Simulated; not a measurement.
## V_Al-V_O (−2) in a 96-atom cell of TiAl2O5 (Cmcm)

One charge state (−2) of a complex in TiAl2O5 (Cmcm), run in a cell of 96 host atoms with 1 Al and 1 O taken out.

Program: an electronic-structure code. Level of theory: plane-wave PAW DFT, PBEsol; relaxation and single points of a defect supercell at fixed charge in a uniform background. Results are calculated unless marked as measured.

## 1. The starting structure

The cell holds 94 atoms: 12 Ti, 23 Al and 59 O. Cell: a = 10.812 Å, b = 10.030 Å, c = 9.641 Å, α = 90.0°, β = 90.0°, γ = 111.1°. It derives from TiAl2O5 (space group Cmcm). Nearest the centre at fractional (0.484, 0.452, 0.586): O46 at 1.97 Å, O40 at 2.23 Å, O9 at 2.23 Å, Al53 at 2.24 Å, O45 at 2.36 Å, Ti49 at 2.69 Å, O41 at 2.88 Å, O59 at 2.98 Å. The cell carries charge −2.

Screening for the image-charge correction: ε∞ = (4.04, 4.01, 4.42), ε0 = (10.47, 9.50, 23.16), computed on the host (DFPT, PBEsol).

The cell's shortest repeat is 9.6 Å.

The total moment is held at 1 μB.

## 2. Relaxation, PBEsol

Each atom starts 0.05 Å or so off its site in a random direction. Forces are taken at the zone centre alone. The cell holds 2 electrons more than the neutral one, with a uniform background that keeps it neutral on the whole. The electron count is odd, so at least one spin is unpaired; this run locks the moment at 1 μB.

File qm2_M1.relax/input.yaml:

```yaml
crystal:
  lattice:
    - [-10.81153327, 0.0, 0.0]
    - [3.60384442, -9.36046466, 0.0]
    - [0.0, 0.0, 9.64149422]
  atoms:
    - { symbol: Ti, position: [0.10503818, 0.31511455, 0.25] }
    - { symbol: Ti, position: [0.22829515, 0.18488545, 0.75] }
[... 2 atom lines left out ...]
    - { symbol: Al, position: [0.11974583, 0.3592375, 0.55614979] }
    - { symbol: Al, position: [0.2135875, 0.1407625, 0.44385021] }
[... 1 atom line left out ...]
    - { symbol: O, position: [0.27078353, 0.31235059, 0.93325666] }
    - { symbol: O, position: [0.27078353, 0.31235059, 0.56674334] }
    - { symbol: O, position: [0.0625498, 0.18764941, 0.43325666] }
[... 2 atom lines left out ...]
    - { symbol: O, position: [0.24526147, 0.2357844, 0.25] }
    - { symbol: O, position: [0.08807187, 0.2642156, 0.75] }
    - { symbol: O, position: [0.15177377, 0.4553213, 0.38239659] }
    - { symbol: O, position: [0.18155957, 0.0446787, 0.61760341] }
[... 1 atom line left out ...]
    - { symbol: Ti, position: [0.22829515, 0.68488545, 0.75] }
[... 3 atom lines left out ...]
    - { symbol: Al, position: [0.2135875, 0.6407625, 0.44385021] }
[... 5 atom lines left out ...]
    - { symbol: O, position: [0.18155957, 0.5446787, 0.88239659] }
[... 3 atom lines left out ...]
    - { symbol: O, position: [0.18155957, 0.5446787, 0.61760341] }
    - { symbol: Ti, position: [0.43837152, 0.31511455, 0.25] }
    - { symbol: Ti, position: [0.56162848, 0.18488545, 0.75] }
    - { symbol: Al, position: [0.45307917, 0.3592375, 0.94385021] }
[... 1 atom line left out ...]
    - { symbol: Al, position: [0.54692083, 0.1407625, 0.44385021] }
[... 1 atom line left out ...]
    - { symbol: O, position: [0.60411686, 0.31235059, 0.93325666] }
    - { symbol: O, position: [0.60411686, 0.31235059, 0.56674334] }
    - { symbol: O, position: [0.39588314, 0.18764941, 0.43325666] }
    - { symbol: O, position: [0.4851071, 0.4553213, 0.11760341] }
[... 1 atom line left out ...]
    - { symbol: O, position: [0.5785948, 0.2357844, 0.25] }
    - { symbol: O, position: [0.4214052, 0.2642156, 0.75] }
    - { symbol: O, position: [0.4851071, 0.4553213, 0.38239659] }
    - { symbol: O, position: [0.5148929, 0.0446787, 0.61760341] }
[... 1 atom line left out ...]
    - { symbol: Ti, position: [0.56162848, 0.68488545, 0.75] }
[... 2 atom lines left out ...]
    - { symbol: Al, position: [0.45307917, 0.8592375, 0.55614979] }
    - { symbol: Al, position: [0.54692083, 0.6407625, 0.44385021] }
[... 2 atom lines left out ...]
    - { symbol: O, position: [0.60411686, 0.81235059, 0.56674334] }
    - { symbol: O, position: [0.39588314, 0.68764941, 0.43325666] }
[... 1 atom line left out ...]
    - { symbol: O, position: [0.5148929, 0.5446787, 0.88239659] }
    - { symbol: O, position: [0.5785948, 0.7357844, 0.25] }
    - { symbol: O, position: [0.4214052, 0.7642156, 0.75] }
[... 5 atom lines left out ...]
    - { symbol: Al, position: [0.7864125, 0.3592375, 0.55614979] }
[... 4 atom lines left out ...]
    - { symbol: O, position: [0.72921647, 0.18764941, 0.43325666] }
[... 3 atom lines left out ...]
    - { symbol: O, position: [0.75473853, 0.2642156, 0.75] }
    - { symbol: O, position: [0.81844043, 0.4553213, 0.38239659] }
[... 2 atom lines left out ...]
    - { symbol: Ti, position: [0.89496182, 0.68488545, 0.75] }
[... 2 atom lines left out ...]
    - { symbol: Al, position: [0.7864125, 0.8592375, 0.55614979] }
    - { symbol: Al, position: [0.88025417, 0.6407625, 0.44385021] }
[... 3 atom lines left out ...]
    - { symbol: O, position: [0.72921647, 0.68764941, 0.43325666] }
[... 1 atom line left out ...]
    - { symbol: O, position: [0.84822623, 0.5446787, 0.88239659] }
[... 1 atom line left out ...]
    - { symbol: O, position: [0.75473853, 0.7642156, 0.75] }
[... 1 atom line left out ...]
    - { symbol: O, position: [0.84822623, 0.5446787, 0.61760341] }
  host:
    repeats: [3, 2, 1]
    atoms:
      - { symbol: Ti, position: [0.31511455, 0.6302291, 0.25] }
      - { symbol: Ti, position: [0.68488545, 0.3697709, 0.75] }
      # ... 14 more atoms of the perfect host
total_charge: -2
basis:
  ecutwfc: 420
  xc_grid: 2
hamiltonian:
  xc: pbesol
kpoints:
  mp_grid: { grid: [1, 1, 1] }
magnetization:
  spin_polarized: true
  initial_magnetization: 1
  spin_locking: { lock_magnetization: hard }
scf:
  occupations: { method: fixed }
  max_iter: 60
output:
  forces: true
  charged_corrections:
    epsilon: [4.04, 4.01, 4.42]
    static_epsilon: [10.47, 9.5, 23.16]
    defect_position: [0.483968, 0.451903, 0.586257]
relax:
  f_tol: 0.02
  max_steps: 80
  random_displacement: { amplitude: 0.05, seed: 6937 }
checkpoint:
  write: "../qm2_M1.relax.run"
  compress: false
  write_wavefunctions: true
  write_every: 100000
```

The run is started by

```console
dft run input.yaml --threads 4 --pin off --max-ram 6594MiB --backend cpu --events-out ev --progress --plain --runs-dir out
```

Numbers of over 12 decimals in the logs are rounded to 6 here.

The log of the run:

```text
[... repeated set-up lines and file paths are left out, and long positions are rounded to six places ...]
Engine: dft, aarch64-unknown-linux-gnu
Pseudopotentials: kind: paw
Pseudopotential: Ti, paw, valence charge 12, recommended cutoff 420 eV (normal), Ti.paw
Pseudopotential: Al, paw, valence charge 3, recommended cutoff 420 eV (normal), Al.paw
Pseudopotential: O, paw, valence charge 6, recommended cutoff 420 eV (normal), O.paw
Functional definition: PBEsol
  exchange = pbesol_x
  correlation = pbesol_c
Crystal: 94 atoms, lattice volume = 975.729 Å³
Basis set: ecut = 420 eV, 19047 PW (Γ), exchange–correlation on 150×144×144 points (8 copies of the dense FFT grid, shifted against one another)
Bands: 379, of which v1, the nominal top of the filled ones, is band 285 counted from 1 (284 counted from 0)
Symmetry: 1 space group operations
k-points: 1
Non-local potential: Ti, projectors of the file, l = 0: 3, l = 1: 2, l = 2: 3, l = 3: 1
Non-local potential: Al, projectors of the file, l = 0: 2, l = 1: 2, l = 2: 1
Non-local potential: O, projectors of the file, l = 0: 2, l = 1: 2, l = 2: 1
PAW form: soft (Blöchl's): semilocal exchange-correlation on the pseudo side does not see the compensation charge
PAW frozen core: Ti, regenerated for the run's functional, and the local potential with it (the file was generated under x = pbe(κ = 0.804, μ = 0.219515), c = pbe(β = 0.066725))
PAW frozen core: Al, regenerated for the run's functional, and the local potential with it (the file was generated under x = pbe(κ = 0.804, μ = 0.219515), c = pbe(β = 0.066725))
PAW frozen core: O, regenerated for the run's functional, and the local potential with it (the file was generated under x = pbe(κ = 0.804, μ = 0.219515), c = pbe(β = 0.066725))
PAW one-centre angular grid: Ti, 590 points (default); XC on 64 Gauss nodes
PAW one-centre angular grid: Al, 110 points (default); XC on 64 Gauss nodes
PAW one-centre angular grid: O, 110 points (default); XC on 64 Gauss nodes
Initial density: superposition of atomic densities (chi_scale 0.1, normalization cell, long waves kept (reshape's long-wave potential 0.17 eV rms))
Starting moments: Σ|m| = 1 μB on 94 of 94 sites
Initial wavefunctions: pseudopotential atomic-orbital guess
Functional: x = pbesol(κ = 0.804, μ = 0.123457), c = pbesol(β = 0.046)
SCF iter   1: F=—  HF=-74978.308906 eV  |F-HF|=—  |Δ(HF+E_count)|=         —  Δρ=4.24e-2 (↑4.24e-2 ↓3.92e-2)  dr2=9.32e1  dr2_m=5.62e-1  M=1.000 μB ∫|m|=1.064 μB  β_m=0.30  ethr=3.10e-3  ⟨swp⟩=5.0  Hψ=2312  notcnv=0  defer=182
preconditioner: auto → Resta (q_TF=auto, 2.494 Å⁻¹)  ε∞=5.4  [insulator: Δε(μ)=0.165 eV  Ē_g=12.368 eV  n_scr=250 (ndim 8)  ℏωp=25.9 eV  f_vac=0.004  ε∞_Penn≈5.4]
spin=Collinear: Resta preconditioning applied to the charge; magnetization (m = ρ↑ − ρ↓) channel mixes plain (no charge-response kernel on spin).
SCF iter   2: F=—  HF=-74962.437942 eV  |F-HF|=—  |Δ(HF+E_count)|=    1.59e1  Δρ=2.55e-2 (↑2.55e-2 ↓2.54e-2)  dr2=3.49e1  dr2_m=1.28e-1  M=1.000 μB ∫|m|=1.051 μB  β_m=0.49  ethr=3.10e-3  ⟨swp⟩=3.0  Hψ=1356  notcnv=0  defer=178
SCF iter   3: F=—  HF=-74955.178025 eV  |F-HF|=—  |Δ(HF+E_count)|=    7.26e0  Δρ=3.61e-2 (↑3.61e-2 ↓1.67e-2)  dr2=3.83e1  dr2_m=1.49e0  M=1.000 μB ∫|m|=2.906 μB  β_m=0.41  ethr=3.10e-3  ⟨swp⟩=3.0  Hψ=1633  notcnv=0  defer=184
SCF iter   4: F=—  HF=-74953.520108 eV  |F-HF|=—  |Δ(HF+E_count)|=    1.66e0  Δρ=1.89e-2 (↑1.89e-2 ↓8.92e-3)  dr2=1.03e1  dr2_m=4.78e-1  M=1.000 μB ∫|m|=1.244 μB  β_m=0.40  ethr=3.10e-3  ⟨swp⟩=2.0  Hψ=1334  notcnv=0  defer=182
SCF iter   5: F=—  HF=-74953.075021 eV  |F-HF|=—  |Δ(HF+E_count)|=   4.45e-1  Δρ=8.99e-3 (↑8.99e-3 ↓5.73e-3)  dr2=2.22e0  dr2_m=7.49e-2  M=1.000 μB ∫|m|=1.221 μB  β_m=0.39  ethr=1.81e-3  ⟨swp⟩=3.0  Hψ=801  notcnv=0  defer=176
SCF iter   6: F=—  HF=-74952.891073 eV  |F-HF|=—  |Δ(HF+E_count)|=   1.84e-1  Δρ=6.56e-3 (↑6.56e-3 ↓2.70e-3)  dr2=8.29e-1  dr2_m=7.56e-2  M=1.000 μB ∫|m|=1.223 μB  β_m=0.55  ethr=3.90e-4  ⟨swp⟩=3.0  Hψ=975  notcnv=0  defer=183
SCF iter   7: F=—  HF=-74952.930791 eV  |F-HF|=—  |Δ(HF+E_count)|=   3.97e-2  Δρ=3.27e-3 (↑3.27e-3 ↓1.37e-3)  dr2=2.28e-1  dr2_m=2.07e-2  M=1.000 μB ∫|m|=1.196 μB  β_m=0.70  ethr=1.46e-4  ⟨swp⟩=3.0  Hψ=1343  notcnv=0  defer=180
SCF iter   8: F=—  HF=-74952.964673 eV  |F-HF|=—  |Δ(HF+E_count)|=   3.39e-2  Δρ=1.61e-3 (↑1.61e-3 ↓1.23e-3)  dr2=9.43e-2  dr2_m=2.57e-3  M=1.000 μB ∫|m|=1.150 μB  β_m=0.63  ethr=4.01e-5  ⟨swp⟩=3.5  Hψ=1160  notcnv=0  defer=184
SCF iter   9: F=—  HF=-74952.958176 eV  |F-HF|=—  |Δ(HF+E_count)|=   6.50e-3  Δρ=6.63e-4 (↑6.63e-4 ↓5.96e-4)  dr2=1.76e-2  dr2_m=6.68e-4  M=1.000 μB ∫|m|=1.133 μB  β_m=0.62  ethr=1.66e-5  ⟨swp⟩=2.5  Hψ=1331  notcnv=0  defer=184
SCF iter  10: F=—  HF=-74952.958481 eV  |F-HF|=—  |Δ(HF+E_count)|=   3.05e-4  Δρ=3.71e-4 (↑3.71e-4 ↓2.67e-4)  dr2=4.20e-3  dr2_m=2.51e-4  M=1.000 μB ∫|m|=1.125 μB  β_m=0.62  ethr=3.10e-6  ⟨swp⟩=2.5  Hψ=1047  notcnv=0  defer=185
SCF iter  11: F=—  HF=-74952.961121 eV  |F-HF|=—  |Δ(HF+E_count)|=   2.64e-3  Δρ=2.24e-4 (↑2.24e-4 ↓1.23e-4)  dr2=1.46e-3  dr2_m=8.69e-5  M=1.000 μB ∫|m|=1.121 μB  β_m=0.65  ethr=7.38e-7  ⟨swp⟩=2.0  Hψ=1104  notcnv=0  defer=185
SCF iter  12: F=—  HF=-74952.961540 eV  |F-HF|=—  |Δ(HF+E_count)|=   4.19e-4  Δρ=1.71e-4 (↑1.71e-4 ↓8.62e-5)  dr2=6.05e-4  dr2_m=4.81e-5  M=1.000 μB ∫|m|=1.119 μB  β_m=0.67  ethr=2.57e-7  ⟨swp⟩=3.0  Hψ=1115  notcnv=0  defer=185
SCF iter  13: F=—  HF=-74952.961558 eV  |F-HF|=—  |Δ(HF+E_count)|=   1.81e-5  Δρ=6.81e-5 (↑6.81e-5 ↓5.46e-5)  dr2=1.41e-4  dr2_m=5.59e-6  M=1.000 μB ∫|m|=1.118 μB  β_m=0.70  ethr=1.06e-7  ⟨swp⟩=3.0  Hψ=1231  notcnv=0  defer=185
SCF iter  14: F=—  HF=-74952.961572 eV  |F-HF|=—  |Δ(HF+E_count)|=   1.41e-5  Δρ=4.07e-5 (↑4.07e-5 ↓3.50e-5)  dr2=5.91e-5  dr2_m=1.03e-6  M=1.000 μB ∫|m|=1.118 μB  β_m=0.64  ethr=2.47e-8  ⟨swp⟩=2.5  Hψ=1135  notcnv=0  defer=185
SCF iter  15: F=—  HF=-74952.961571 eV  |F-HF|=—  |Δ(HF+E_count)|=   7.61e-7  Δρ=1.63e-5 (↑1.63e-5 ↓1.10e-5)  dr2=7.29e-6  dr2_m=3.07e-7  M=1.000 μB ∫|m|=1.118 μB  β_m=0.69  ethr=1.76e-9  ⟨swp⟩=3.0  Hψ=2440  notcnv=0
SCF iter  16: F=—  HF=-74952.961573 eV  |F-HF|=—  |Δ(HF+E_count)|=   1.88e-6  Δρ=1.88e-5 (↑1.88e-5 ↓9.26e-6)  dr2=6.83e-6  dr2_m=5.55e-7  M=1.000 μB ∫|m|=1.118 μB  β_m=0.57  ethr=1.28e-9  ⟨swp⟩=3.5  Hψ=1891  notcnv=0
SCF iter  17: F=-74952.961573 eV  HF=-74952.961573 eV  |F-HF|=2.36e-7  |Δ(HF+E_count)|=   1.26e-7  Δρ=5.94e-6 (↑5.94e-6 ↓4.80e-6)  dr2=1.08e-6  dr2_m=4.85e-8  M=1.000 μB ∫|m|=1.118 μB  ethr=1.20e-9  ⟨swp⟩=3.5  Hψ=1891  notcnv=0
SCF 1 converged in 17 iterations: F = -74952.961573 eV  dr2 = 1.08e-6
[...]
relax step   6: F+E_penalty+E_count = -74958.74751037 eV  Δ(F+E_penalty+E_count) = -6.596e-3 eV  max|allowed force component| = 4.313e-2 eV/Å  Δτ_max = 0.0283 Å  (9 SCF iters, dr2 threshold 1.30e-6 eV, accepted)
SCF iter   1: F=—  HF=-74958.748095 eV  |F-HF|=—  |Δ(HF+E_count)|=         —  Δρ=3.06e-4 (↑3.06e-4 ↓3.04e-4)  dr2=2.86e-3  dr2_m=9.95e-6  M=1.000 μB ∫|m|=1.191 μB  β_m=0.30  ethr=5.11e-6  ⟨swp⟩=4.0  Hψ=1399  notcnv=0  defer=185
SCF iter   2: F=—  HF=-74958.747751 eV  |F-HF|=—  |Δ(HF+E_count)|=   3.44e-4  Δρ=2.21e-4 (↑2.21e-4 ↓2.19e-4)  dr2=1.49e-3  dr2_m=5.95e-6  M=1.000 μB ∫|m|=1.192 μB  β_m=0.65  ethr=5.03e-7  ⟨swp⟩=1.0  Hψ=774  notcnv=0  defer=177
SCF iter   3: F=—  HF=-74958.747629 eV  |F-HF|=—  |Δ(HF+E_count)|=   1.22e-4  Δρ=4.86e-4 (↑4.86e-4 ↓9.37e-5)  dr2=5.26e-3  dr2_m=4.50e-4  M=1.000 μB ∫|m|=1.190 μB  β_m=0.45  ethr=2.61e-7  ⟨swp⟩=2.0  Hψ=1102  notcnv=0  defer=180  recentre
SCF iter   4: F=—  HF=-74958.747444 eV  |F-HF|=—  |Δ(HF+E_count)|=   1.85e-4  Δρ=2.03e-4 (↑2.03e-4 ↓3.93e-5)  dr2=8.91e-4  dr2_m=7.86e-5  M=1.000 μB ∫|m|=1.192 μB  β_m=0.36  ethr=2.61e-7  ⟨swp⟩=2.5  Hψ=1133  notcnv=0  defer=179
SCF iter   5: F=—  HF=-74958.747386 eV  |F-HF|=—  |Δ(HF+E_count)|=   5.86e-5  Δρ=2.56e-5 (↑2.56e-5 ↓2.22e-5)  dr2=1.49e-5  dr2_m=2.69e-7  M=1.000 μB ∫|m|=1.192 μB  β_m=0.41  ethr=1.57e-7  ⟨swp⟩=1.5  Hψ=582  notcnv=0  defer=177
SCF iter   6: F=—  HF=-74958.749033 eV  |F-HF|=—  |Δ(HF+E_count)|=   1.65e-3  Δρ=1.43e-5 (↑1.43e-5 ↓1.28e-5)  dr2=4.85e-6  dr2_m=6.29e-8  M=1.000 μB ∫|m|=1.191 μB  β_m=0.49  ethr=2.62e-9  ⟨swp⟩=2.0  Hψ=910  notcnv=0  defer=177
SCF iter   7: F=—  HF=-74958.749033 eV  |F-HF|=—  |Δ(HF+E_count)|=   5.36e-7  Δρ=6.23e-6 (↑6.23e-6 ↓4.40e-6)  dr2=1.12e-6  dr2_m=3.33e-8  M=1.000 μB ∫|m|=1.191 μB  β_m=0.47  ethr=8.53e-10  ⟨swp⟩=2.0  Hψ=1089  notcnv=0  defer=177
SCF iter   8: F=—  HF=-74958.749033 eV  |F-HF|=—  |Δ(HF+E_count)|=   8.89e-8  Δρ=2.74e-6 (↑2.74e-6 ↓2.14e-6)  dr2=2.18e-7  dr2_m=4.45e-9  M=1.000 μB ∫|m|=1.191 μB  β_m=0.55  ethr=1.97e-10  ⟨swp⟩=2.0  Hψ=1092  notcnv=0  defer=177
SCF iter   9: F=—  HF=-74958.749033 eV  |F-HF|=—  |Δ(HF+E_count)|=   5.89e-8  Δρ=1.87e-6 (↑1.87e-6 ↓1.17e-6)  dr2=1.13e-7  dr2_m=2.83e-9  M=1.000 μB ∫|m|=1.191 μB  β_m=0.52  ethr=1.76e-11  ⟨swp⟩=3.5  Hψ=1904  notcnv=0
SCF iter  10: F=-74958.749033 eV  HF=-74958.749033 eV  |F-HF|=3.14e-9  |Δ(HF+E_count)|=   1.33e-8  Δρ=6.95e-7 (↑6.95e-7 ↓5.15e-7)  dr2=1.74e-8  dr2_m=3.57e-10  M=1.000 μB ∫|m|=1.191 μB  ethr=1.76e-11  ⟨swp⟩=3.0  Hψ=1824  notcnv=0
SCF 7 converged in 10 iterations: F = -74958.749033 eV  dr2 = 1.74e-8
relax step   7: F+E_penalty+E_count = -74958.74903335 eV  Δ(F+E_penalty+E_count) = -1.523e-3 eV  max|allowed force component| = 8.853e-3 eV/Å  Δτ_max = 0.0198 Å  (10 SCF iters, accepted)
NSCF: frozen V_eff on 1 k-points
the band table was solved once a step of the walk had ended and its energy, with any forces and stress, was formed, with the checks that follow a solve (3489 applications of the Hamiltonian). They found nothing against the state; [...]
SCF converged after 10 iterations
Stability checked in part: among states of this total moment the steps that led to this state did not find it unstable. No probe was made; neither looks for a lower state of another moment (fixed_total_moment; see scf.lower_state_search)
Magnetization: 1.0000 μB (285.0000 up, 284.0000 down)
Absolute magnetization: 1.1866 μB (∫|ρ↑−ρ↓|, with the PAW one-centre terms)
Spin contamination: 0.0029 ħ² per cell (⟨S²⟩ above its minimum at these occupations)
Per-site moments (μB) at R_I (Å): [(0.00267491, 0.758484), (0.00141838, 0.769432), (2.5727317975040042e-5, 0.754607), [... 91 left out ...]
Free energy (F): -74958.749033 eV
Harris-Foulkes:  -74958.749033 eV  (|F-HF|=3.14e-9)
Internal energy: -74958.749033 eV  (E = F + TS)
E sigma→0 (E₀):  -74958.749033 eV
Fermi energy:    9.482029 (↑ 9.482029, ↓ 6.705295) eV
--- Per-component energies (eV) ---
  E_band       = -2892.383573
  E_kinetic    = 14366.269490
  E_local      = -37653.462928  (includes V_loc(G=0)·N_el)
  E_nonlocal   = 3121.647752
  E_hartree    = 14630.952239
  E_xc         = -6452.675902
  E_vxc        = -7761.787903  (∫ρ·V_xc dr)
  E_paw        = -31719.290842  (= ΣΔE_a)
  E_vpaw       = -4227.103555  (= ΣTr[D̂ρ^β])
  E_aug_tail   = 0.148113  (compensation charges beyond the density's cutoff)
  E_ewald      = -31256.531752
  E_core_change = 4.194796  (= ΣΔE_core)
  E_smearing   = -0.000000  (= −TS)
  E_closure    = -0.000000  (closes the sum)
  E_deformation_potential = -33.356713  (in the stress; not in F)
  Σ components = -74958.749033   (vs F -74958.749033, Δ=0.00e0)
--- Forces (eV/Å), atoms counted from 1 ---
  atom   1  Ti     0.00832668     0.00199831     0.00121009
  atom   2  Ti    -0.00785352    -0.00077844     0.00060438
  [... 6 atoms left out ...]
  atom   9  O      0.00321132    -0.00587745     0.00099338
  [... 30 atoms left out ...]
  atom  40  O     -0.00073023    -0.00128292    -0.00210816
  atom  41  O     -0.00404289    -0.00380698    -0.00337894
  [... 3 atoms left out ...]
  atom  45  O     -0.00249993    -0.00295690    -0.00386023
  atom  46  O      0.00065294     0.00000716    -0.00096999
  [... 2 atoms left out ...]
  atom  49  Ti    -0.00447052    -0.00086525     0.00331749
  [... 3 atoms left out ...]
  atom  53  Al    -0.00092557     0.00156069     0.00278799
  [... 3 atoms left out ...]
  atom  57  O     -0.00107429    -0.00336239    -0.00143760
  [... 1 atom left out ...]
  atom  59  O      0.00089769    -0.00312567    -0.00272376
  [... 28 atoms left out ...]
  atom  88  O     -0.00002771     0.00045937    -0.00234294
  [... 6 atoms left out ...]
  max |Σ_I F_I| component: 6.90e-5 eV/Å
--- Charged-cell corrections in eV (Makov–Payne, q = -2.000 e, ε = [10.470, 9.500, 23.160]) ---
  F (periodic)     = -74958.749033  (uncorrected; the corrections below are reported, never added to it)
  E_corr1          = +0.580810  (monopole, q²α_M/2ε̄L, of the cell on which ε is isotropic)
  F Makov-Payne    = -74958.168223  (F + E_corr1; no measured alignment; for a localised charge, not one spread in a band: unchecked)
  no potential alignment in this run, which stands beside a crystal: run the host's input off dft write-host-input, and read the two finished runs by dft place-levels (neither reads a slab, a wire or a sheet, whose cell leaves a vacuum)
--- Band table (eV) ---
  k-point 0 ↑: bands = ["-49.5977", "-49.5057", "-49.4048", "-49.3604", [... 371 left out ...] "17.2787", "17.3266", "17.4682", "17.5064"]
  k-point 0 ↓: bands = ["-49.5605", "-49.4822", "-49.3854", "-49.3508", [... 371 left out ...] "17.2836", "17.3411", "17.4839", "17.5181"]
--- Relaxed structure (7 steps of the walk, 7 accepted, 0 SCFs on fresh bases) ---
  F+E_penalty+E_count = -74958.74903335 eV   max|allowed force component| = 8.853e-3 eV/Å
  atoms:
    - { symbol: Ti, position: [0.104823, 0.313439, 0.250107] }
    - { symbol: Ti, position: [0.235136, 0.193207, 0.742718] }
    [... 6 atoms left out ...]
    - { symbol: O, position: [0.259153, 0.301687, 0.571996] }
    [... 30 atoms left out ...]
    - { symbol: O, position: [0.607604, 0.299610, 0.573546] }
    - { symbol: O, position: [0.390549, 0.166936, 0.405955] }
    [... 3 atoms left out ...]
    - { symbol: O, position: [0.417260, 0.251468, 0.774041] }
    - { symbol: O, position: [0.488191, 0.461967, 0.384856] }
    [... 2 atoms left out ...]
    - { symbol: Ti, position: [0.566515, 0.701054, 0.766236] }
    [... 3 atoms left out ...]
    - { symbol: Al, position: [0.547727, 0.645117, 0.418331] }
    [... 3 atoms left out ...]
    - { symbol: O, position: [0.393693, 0.682974, 0.430252] }
    [... 1 atom left out ...]
    - { symbol: O, position: [0.513627, 0.541322, 0.867966] }
    [... 28 atoms left out ...]
    - { symbol: O, position: [0.728197, 0.683617, 0.429546] }
    [... 6 atoms left out ...]
```

Run time: 2.7 min. Hardware: 4 threads of Arm Neoverse V2, shared host; peak memory 2.4 GiB.

Step by step:

```tsv
step	energy less that of the first step (eV)	largest force component (eV/Å)
1	0.0000	4.0058
2	-3.7433	2.3101
3	-5.5378	0.7875
4	-5.7378	0.3588
5	-5.7793	0.1137
6	-5.7859	0.0431
7	-5.7875	0.0089
```

The atoms that moved most (Å, from the sites as typed, ahead of the random displacement, the mean shift of all atoms taken out):

```tsv
atom	dx	dy	dz	length
O41	-0.020	0.191	-0.259	0.323
O45	-0.004	0.116	0.236	0.263
O56	-0.004	0.251	0.017	0.251
Al53	0.004	-0.044	-0.242	0.246
Ti49	0.003	-0.155	0.160	0.223
O40	-0.086	0.116	0.069	0.160
Ti33	-0.005	-0.046	0.150	0.157
O9	0.084	0.097	0.054	0.139
```

The largest force component ends at 0.0089 eV/Å, within the tolerance of 0.02 eV/Å. The energy fell by 5.79 eV, counted from the randomly displaced start.

Neighbours of the ideal centre at the end:

```tsv
atom	distance (Å)
O46	1.944
O9	2.359
O40	2.367
Al53	2.427
O45	2.607
O59	2.842
Ti49	2.907
O56	3.125
O41	3.184
```

[end of part 1 of 2]

[Logs are printed without paths, hosts, clocks, repeated set-up lines and the standing remarks that a program may print on its own settings, such as how far it seeks lower states.]

[Hosts, paths, dates, database ids (printed as entryN), source tags and the programs' standing remarks are cut or masked in the printed files.]

[A defect's name tells the site on which it was built; relaxed atoms can leave that site.]

[For some hosts the program warned that the k-mesh of the response run may be too coarse for force constants and the static dielectric constant; such warnings are not shown here.]
